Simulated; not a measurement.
## SiNi: parallel and opposed starts

Aim: find out whether SiNi carries moments, and which collinear order costs least.

Calculated with an electronic-structure code; PBEsol; plane-wave spin-polarised DFT, collinear, default PAW files, self-consistent single point.

## (1) Starting point

The structure is orthorhombic, space group Pnma (No. 62). Conventional cell: a = 5.173 Å, b = 3.338 Å, c = 5.605 Å, α = 90.00°, β = 90.00°, γ = 90.00°. Nearest to Si lie 6 Ni at 2.28 to 2.40 Å. Ni has 6 Si at 2.28 to 2.40 Å nearest. Farther neighbours are not listed.

Structure file:

```cif
data_structure
_symmetry_space_group_name_H-M 'Pnma'
_symmetry_Int_Tables_number 62
_cell_length_a 5.1731
_cell_length_b 3.3381
_cell_length_c 5.6049
_cell_angle_alpha 90.000
_cell_angle_beta 90.000
_cell_angle_gamma 90.000
_cell_volume 96.79
loop_
_atom_site_label
_atom_site_type_symbol
_atom_site_symmetry_multiplicity
_atom_site_Wyckoff_symbol
_atom_site_fract_x
_atom_site_fract_y
_atom_site_fract_z
_atom_site_occupancy
Si1 Si 4 c 0.32128 0.75000 0.08250 1
Ni1 Ni 4 c 0.00779 0.25000 0.18752 1
```

## (2) Order 1, typed as ferro ++++

A self-consistent run from these starting moments shows which magnetic state they lead to.

All moments start parallel, the simplest order.

File input.yaml:

```yaml
crystal:
  lattice:
    - [5.1731, 0.0, 0.0]
    - [0.0, 3.3381, 0.0]
    - [0.0, 0.0, 5.6049]
  atoms:
    - { symbol: Si, position: [0.32128, 0.75, 0.0825] }
    - { symbol: Si, position: [0.17872, 0.25, 0.5825] }
    - { symbol: Si, position: [0.82128, 0.75, 0.4175] }
    - { symbol: Si, position: [0.67872, 0.25, 0.9175] }
    - { symbol: Ni, position: [0.00779, 0.25, 0.18752], spin: 1.0 }
    - { symbol: Ni, position: [0.49221, 0.75, 0.68752], spin: 1.0 }
    - { symbol: Ni, position: [0.50779, 0.25, 0.31248], spin: 1.0 }
    - { symbol: Ni, position: [0.99221, 0.75, 0.81248], spin: 1.0 }
magnetization:
  spin_polarized: true
kpoints:
  mp_grid: { grid: [10, 14, 8] }
hamiltonian:
  xc: pbesol
scf:
  occupations: { method: fermi_dirac, width: 0.15 }
  lower_state_search: "off"
checkpoint:
  write: ground.run
  compress: false
  write_wavefunctions: false
  write_every: 100000
```

The run is started by

```sh
dft run input.yaml --threads 4 --pin off --max-ram 8192MiB --backend cpu --events-out ev --progress --plain --runs-dir out
```

Numbers of over 12 decimals in the logs are rounded to 6 here.

Log:

```text
band count auto-derived: 57 (N_el = 88.0; filled up to band 44; 56 by the electrons, moments and atoms)
Engine: dft, aarch64-unknown-linux-gnu
Pseudopotentials: kind: paw
Pseudopotential: Si, paw, valence charge 4, recommended cutoff 420 eV (normal), Si.paw
Pseudopotential: Ni, paw, valence charge 18, recommended cutoff 420 eV (normal), Ni.paw
Functional definition: PBEsol
  exchange = pbesol_x
  correlation = pbesol_c
Crystal: 8 atoms, lattice volume = 96.787 Å³
Basis set: ecut = 420 eV, 1905 PW (Γ)
Bands: 57, of which v1, the nominal top of the filled ones, is band 44 counted from 1 (43 counted from 0)
Symmetry: 8 space group operations
Space group: Pnma (ITA 62), of the structure as read, at distance tolerance 4.6e-5 Å
Magnetic group: BNS 62.441 (UNI 539), of the structure as read, at distance tolerance 4.6e-5 Å
k-points: 240 of 1120
Non-local potential: Si, projectors of the file, l = 0: 2, l = 1: 2, l = 2: 2
Non-local potential: Ni, projectors of the file, l = 0: 3, l = 1: 2, l = 2: 3, l = 3: 1
PAW form: soft (Blöchl's): semilocal exchange-correlation on the pseudo side does not see the compensation charge
PAW frozen core: Si, regenerated for the run's functional, and the local potential with it (the file was generated under x = pbe(κ = 0.804, μ = 0.219515), c = pbe(β = 0.066725))
PAW frozen core: Ni, regenerated for the run's functional, and the local potential with it (the file was generated under x = pbe(κ = 0.804, μ = 0.219515), c = pbe(β = 0.066725))
PAW one-centre angular grid: Si, 110 points (default); XC on 64 Gauss nodes
PAW one-centre angular grid: Ni, 590 points (default); XC on 64 Gauss nodes
Initial density: superposition of atomic densities (chi_scale 0.1, normalization cell)
Starting moments: Σ|m| = 4 μB on 4 of 8 sites
Initial wavefunctions: pseudopotential atomic-orbital guess
Functional: x = pbesol(κ = 0.804, μ = 0.123457), c = pbesol(β = 0.046)
SCF iter   1: F=—  HF=-25711.431388 eV  |F-HF|=—  |Δ(HF+E_count)|=         —  Δρ=1.11e-1 (↑4.03e-2 ↓1.11e-1)  dr2=7.82e0  dr2_m=4.54e0  M=0.481 μB ∫|m|=1.019 μB  β_m=0.30  ethr=3.10e-3  ⟨swp⟩=6.8  Hψ=106650  notcnv=0  defer=74
preconditioner: auto → Kerker (q_TF=auto, 2.685 Å⁻¹)  [metal: Δε(μ)=0.008 eV  Ē_g=8.770 eV  σ=0.150 eV  W_gap=0.01  n_scr=38 (ndim 8)  ℏωp=28.2 eV  f_vac=0.000  D(μ)=2.05/eV (n_scr^D=10)]
spin=Collinear: Kerker preconditioning applied to the charge; magnetization (m = ρ↑ − ρ↓) channel mixes plain (no charge-response kernel on spin).
SCF iter   2: F=—  HF=-25710.948213 eV  |F-HF|=—  |Δ(HF+E_count)|=   4.83e-1  Δρ=6.14e-2 (↑6.14e-2 ↓4.82e-2)  dr2=1.36e0  dr2_m=2.36e0  M=0.460 μB ∫|m|=0.960 μB  β_m=0.30  ethr=3.10e-3  ⟨swp⟩=2.3  Hψ=45112  notcnv=0  defer=1081
SCF iter   3: F=—  HF=-25710.807517 eV  |F-HF|=—  |Δ(HF+E_count)|=   1.41e-1  Δρ=5.01e-2 (↑3.57e-2 ↓5.01e-2)  dr2=1.31e0  dr2_m=1.48e0  M=0.336 μB ∫|m|=0.764 μB  β_m=0.30  ethr=1.55e-3  ⟨swp⟩=2.3  Hψ=38337  notcnv=0  defer=1047
SCF iter   4: F=—  HF=-25710.488286 eV  |F-HF|=—  |Δ(HF+E_count)|=   3.19e-1  Δρ=3.84e-2 (↑3.84e-2 ↓2.26e-2)  dr2=1.92e-1  dr2_m=8.14e-1  M=0.313 μB ∫|m|=0.684 μB  β_m=0.30  ethr=1.49e-3  ⟨swp⟩=2.2  Hψ=46927  notcnv=0  defer=1010
SCF iter   5: F=—  HF=-25710.546401 eV  |F-HF|=—  |Δ(HF+E_count)|=   5.81e-2  Δρ=2.82e-2 (↑2.82e-2 ↓2.04e-2)  dr2=4.99e-2  dr2_m=5.20e-1  M=0.241 μB ∫|m|=0.556 μB  β_m=0.30  ethr=2.18e-4  ⟨swp⟩=1.6  Hψ=31398  notcnv=0  defer=938
SCF iter   6: F=—  HF=-25710.578238 eV  |F-HF|=—  |Δ(HF+E_count)|=   3.18e-2  Δρ=1.94e-2 (↑1.92e-2 ↓1.94e-2)  dr2=8.82e-4  dr2_m=3.29e-1  M=0.188 μB ∫|m|=0.456 μB  β_m=0.30  ethr=5.67e-5  ⟨swp⟩=2.0  Hψ=43472  notcnv=0  defer=938
SCF iter   7: F=—  HF=-25710.598124 eV  |F-HF|=—  |Δ(HF+E_count)|=   1.99e-2  Δρ=1.65e-2 (↑1.43e-2 ↓1.65e-2)  dr2=2.56e-3  dr2_m=2.10e-1  M=0.147 μB ∫|m|=0.373 μB  β_m=0.30  ethr=1.00e-6  ⟨swp⟩=2.0  Hψ=46016  notcnv=0  defer=938
SCF iter   8: F=—  HF=-25710.613812 eV  |F-HF|=—  |Δ(HF+E_count)|=   1.57e-2  Δρ=1.30e-2 (↑1.16e-2 ↓1.30e-2)  dr2=1.43e-3  dr2_m=1.34e-1  M=0.116 μB ∫|m|=0.306 μB  β_m=0.30  ethr=1.00e-6  ⟨swp⟩=2.0  Hψ=48049  notcnv=0  defer=938
Mixer restart at iter 8: flushing history
spin-set hold released at iteration 8 (site moments contracting): the magnetisation degrees of freedom join the quasi-Newton model from the next iteration; the mixer history was flushed
SCF iter   9: F=—  HF=-25710.621663 eV  |F-HF|=—  |Δ(HF+E_count)|=   7.85e-3  Δρ=1.02e-2 (↑9.47e-3 ↓1.02e-2)  dr2=3.80e-4  dr2_m=8.54e-2  M=0.093 μB ∫|m|=0.251 μB  β_m=0.55  ethr=1.00e-6  ⟨swp⟩=2.1  Hψ=35606  notcnv=0  defer=928
SCF iter  10: F=—  HF=-25710.636018 eV  |F-HF|=—  |Δ(HF+E_count)|=   1.44e-2  Δρ=3.26e-3 (↑3.24e-4 ↓3.26e-3)  dr2=5.52e-3  dr2_m=2.77e-3  M=0.015 μB ∫|m|=0.057 μB  β_m=0.48  ethr=4.31e-7  ⟨swp⟩=2.6  Hψ=52884  notcnv=0  defer=911
SCF iter  11: F=—  HF=-25710.635686 eV  |F-HF|=—  |Δ(HF+E_count)|=   3.33e-4  Δρ=7.31e-4 (↑7.31e-4 ↓4.41e-4)  dr2=6.21e-4  dr2_m=8.31e-5  M=-0.000 μB ∫|m|=0.018 μB  β_m=0.64  ethr=4.31e-7  ⟨swp⟩=2.3  Hψ=50112  notcnv=0  defer=901
SCF iter  12: F=—  HF=-25710.635803 eV  |F-HF|=—  |Δ(HF+E_count)|=   1.17e-4  Δρ=4.76e-4 (↑4.76e-4 ↓2.66e-4)  dr2=3.08e-4  dr2_m=2.22e-5  M=0.000 μB ∫|m|=0.009 μB  β_m=0.82  ethr=4.31e-7  ⟨swp⟩=1.4  Hψ=30043  notcnv=0  defer=901
SCF iter  13: F=—  HF=-25710.635802 eV  |F-HF|=—  |Δ(HF+E_count)|=   1.30e-6  Δρ=3.52e-5 (↑3.52e-5 ↓1.96e-5)  dr2=2.06e-6  dr2_m=9.45e-8  M=0.000 μB ∫|m|=0.001 μB  β_m=0.75  ethr=3.50e-7  ⟨swp⟩=1.5  Hψ=30185  notcnv=0  defer=901
SCF iter  14: F=—  HF=-25710.635802 eV  |F-HF|=—  |Δ(HF+E_count)|=   1.82e-7  Δρ=2.86e-5 (↑1.83e-5 ↓2.86e-5)  dr2=1.27e-6  dr2_m=4.35e-8  M=0.000 μB ∫|m|=0.000 μB  β_m=0.88  ethr=2.34e-9  ⟨swp⟩=2.3  Hψ=42827  notcnv=0  defer=901
SCF iter  15: F=—  HF=-25710.635802 eV  |F-HF|=—  |Δ(HF+E_count)|=   3.11e-9  Δρ=9.40e-6 (↑5.17e-6 ↓9.40e-6)  dr2=1.23e-7  dr2_m=5.64e-9  M=0.000 μB ∫|m|=0.000 μB  β_m=0.79  ethr=1.45e-9  ⟨swp⟩=1.2  Hψ=27819  notcnv=0  defer=901
iter 16 did not close the SCF: its close was put off for a magnetic moment that had not settled (scf_convergence_deferred on its scf_iter line)
SCF iter  16: F=-25710.635802 eV  HF=-25710.635802 eV  |F-HF|=4.33e-9  |Δ(HF+E_count)|=   1.26e-9  Δρ=1.83e-6 (↑1.33e-6 ↓1.83e-6)  dr2=5.85e-9  dr2_m=1.08e-10  M=0.000 μB ∫|m|=0.000 μB  β_m=0.89  ethr=1.14e-10  ⟨swp⟩=2.1  Hψ=50612  notcnv=0
SCF iter  17: F=-25710.635802 eV  HF=-25710.635802 eV  |F-HF|=1.09e-11  |Δ(HF+E_count)|=  1.06e-10  Δρ=1.09e-7 (↑8.20e-8 ↓1.09e-7)  dr2=2.55e-11  dr2_m=2.07e-12  M=0.000 μB ∫|m|=0.000 μB  ethr=6.65e-12  ⟨swp⟩=1.4  Hψ=65226  notcnv=0
WARN: the starting moments were not kept: the SCF closed with an absolute magnetisation of 2.8e-6 μB, where they sum to 4 μB in size (4 sites). That is at most 0.1 of that sum. Measured as dr2_m measures the in/out step, that magnetisation stands 1.7e-12 eV from none, at or under the dr2_threshold of 1.0e-7 eV: it is no larger than a step whose dr2_m would equal this threshold. The system may hold no moment; this SCF [...]
SCF 1 converged in 17 iterations: F = -25710.635802 eV  dr2 = 2.55e-11
  greatest PAW one-centre occupation: 1.001 electrons in one spin orbital (limit 2), on the Ni atom at site 6 (counted from 0), in its partial waves of l = 1
SCF converged after 17 iterations
Magnetization: 0.0000 μB (44.0000 up, 44.0000 down)
Absolute magnetization: 0.0000 μB (∫|ρ↑−ρ↓|, with the PAW one-centre terms)
Spin contamination: 0.0000 ħ² per cell (⟨S²⟩ above its minimum at these occupations)
Per-site moments (μB) at R_I (Å): [(-1.1819304099384042e-7, 0.939591), (-1.1819304095503848e-7, 0.939591), (-1.1819304112220258e-7, 0.939591), (-1.1819304091105127e-7, 0.939591), (3.0456834281316333e-7, 0.939591), (3.0456834299138234e-7, 0.939591), (3.0456834295961723e-7, 0.939591), (3.0456834304305845e-7, 0.939591)]
Free energy (F): -25710.635802 eV
Harris-Foulkes:  -25710.635802 eV  (|F-HF|=1.09e-11)
Internal energy: -25710.467008 eV  (E = F + TS)
E sigma→0 (E₀):  -25710.551405 eV
Entropy (-TS):   -0.168794 eV (-21.099 meV/atom)
Fermi energy:    14.617059 eV
--- Per-component energies (eV) ---
  E_band       = -1307.312685
  E_kinetic    = 1311.764307
  E_local      = -17841.100587  (includes V_loc(G=0)·N_el)
  E_nonlocal   = 2640.752371
  E_hartree    = 7660.669912
  E_xc         = -566.447728
  E_vxc        = -637.644306  (∫ρ·V_xc dr)
  E_paw        = -8373.907288  (= ΣΔE_a)
  E_vpaw       = -2102.425923  (= ΣTr[D̂ρ^β])
  E_aug_tail   = 0.002147  (compensation charges beyond the density's cutoff)
  E_ewald      = -10543.115540
  E_core_change = 0.915398  (= ΣΔE_core)
  E_smearing   = -0.168794  (= −TS)
  E_closure    = 0.000000  (closes the sum)
  Σ components = -25710.635802   (vs F -25710.635802, Δ=0.00e0)
```

It took 58 s on 4 threads of Arm Neoverse V2, shared host; peak memory 1.7 GiB.

In the SCF lines HF is the Harris–Foulkes energy and dr2 the Hartree energy of the density residual, in eV; the loop may stop once dr2 is under the threshold and the program's other checks hold. Hψ counts applications of the Hamiltonian.

The site moment vanishes on all atoms.

The run ends non-magnetic by the rule used here (no moment over 0.15 μB; the largest is 0.000).

## (3) Start 2: antiferro ++−−

Now an order with opposed moments, at the same cutoff and smearing.

input.yaml: that of step 2 with these lines changed.

```diff
@@ -12,4 +12,4 @@
     - { symbol: Ni, position: [0.49221, 0.75, 0.68752], spin: 1.0 }
-    - { symbol: Ni, position: [0.50779, 0.25, 0.31248], spin: 1.0 }
-    - { symbol: Ni, position: [0.99221, 0.75, 0.81248], spin: 1.0 }
+    - { symbol: Ni, position: [0.50779, 0.25, 0.31248], spin: -1.0 }
+    - { symbol: Ni, position: [0.99221, 0.75, 0.81248], spin: -1.0 }
 magnetization:
```

Log:

```text
[...]
Crystal: 8 atoms, lattice volume = 96.787 Å³
Basis set: ecut = 420 eV, 1905 PW (Γ)
Bands: 57, of which v1, the nominal top of the filled ones, is band 44 counted from 1 (43 counted from 0)
Symmetry: 4 space group operations
[...]
k-points: 240 of 1120 (time reversal used)
[...]
Starting moments: Σ|m| = 4 μB on 4 of 8 sites
Starting magnetic order: antiferromagnet; an inversion exchanges its spin sublattices: spin-degenerate at every k-point
[...]
SCF iter   1: F=—  HF=-25711.473100 eV  |F-HF|=—  |Δ(HF+E_count)|=         —  Δρ=8.11e-2 (↑8.11e-2 ↓8.11e-2)  dr2=7.78e0  dr2_m=4.19e0  M=-0.000 μB ∫|m|=0.998 μB  β_m=0.30  ethr=3.10e-3  ⟨swp⟩=6.2  Hψ=104584  notcnv=0  defer=425
[...]
SCF iter  18: F=-25710.635802 eV  HF=-25710.635802 eV  |F-HF|=7.28e-11  |Δ(HF+E_count)|=  1.31e-10  Δρ=3.96e-7 (↑3.96e-7 ↓3.05e-7)  dr2=1.89e-10  dr2_m=4.64e-11  M=-0.000 μB ∫|m|=0.000 μB  ethr=3.27e-11  ⟨swp⟩=1.0  Hψ=61640  notcnv=0
[...]
SCF 1 converged in 18 iterations: F = -25710.635802 eV  dr2 = 1.89e-10
[...]
SCF converged after 18 iterations
Magnetization: -0.0000 μB (44.0000 up, 44.0000 down)
Absolute magnetization: 0.0000 μB (∫|ρ↑−ρ↓|, with the PAW one-centre terms)
[...]
Per-site moments (μB) at R_I (Å): [(1.9581651550747925e-7, 0.939591), (1.9581651554278319e-7, 0.939591), (-1.8631503971634502e-7, 0.939591), (-1.8631503940171466e-7, 0.939591), (8.920116621552556e-7, 0.939591), (8.920116621823661e-7, 0.939591), (-1.1256482276648715e-6, 0.939591), (-1.125648227613715e-6, 0.939591)]
Free energy (F): -25710.635802 eV
[...]
Internal energy: -25710.467008 eV  (E = F + TS)
E sigma→0 (E₀):  -25710.551405 eV
Entropy (-TS):   -0.168794 eV (-21.099 meV/atom)
Fermi energy:    14.617060 eV
[...]
```

Elapsed: 1.8 min, on 4 threads; peak memory 1.8 GiB; 7.2 min of CPU time.

The site moment vanishes on all atoms.

The run ends non-magnetic by the rule used here (no moment over 0.15 μB; the largest is 0.000).

## (4) Summary of results

```yaml
lowest_state_found: non-magnetic
starts_that_kept_a_moment: 0 of 2
```

None of the 2 starts keeps a moment, so these runs find no magnetism at this level; orders in larger cells may still exist. The runs' energies spread over under 0.001 meV an atom.

What this leaves open: Only free energies at a smearing of 0.15 eV are compared; with states at the Fermi level the differences shift at zero width. Only 1 distinct end states were reached, which is no proof of the ground state: further patterns and wavevectors are not in the ranking. The cell is a database entry; whether it is the phase that this substance takes at low temperature was not checked, so the results belong to this structure alone. The program's own search for lower states was off in the run that this rests on.

[Logs and program files are shortened in this print: banners, set-up blocks, solver, clock and traceback lines can be left out without a mark of their own.]

[Logs are printed without paths, hosts, clocks, repeated set-up lines and the standing remarks that a program may print on its own settings, such as how far it seeks lower states.]

[Hosts, paths, dates, database ids (printed as entryN), source tags and the programs' standing remarks are cut or masked in the printed files.]

[Where a cell is said to come from a database of computed structures, the database is the Materials Project.]
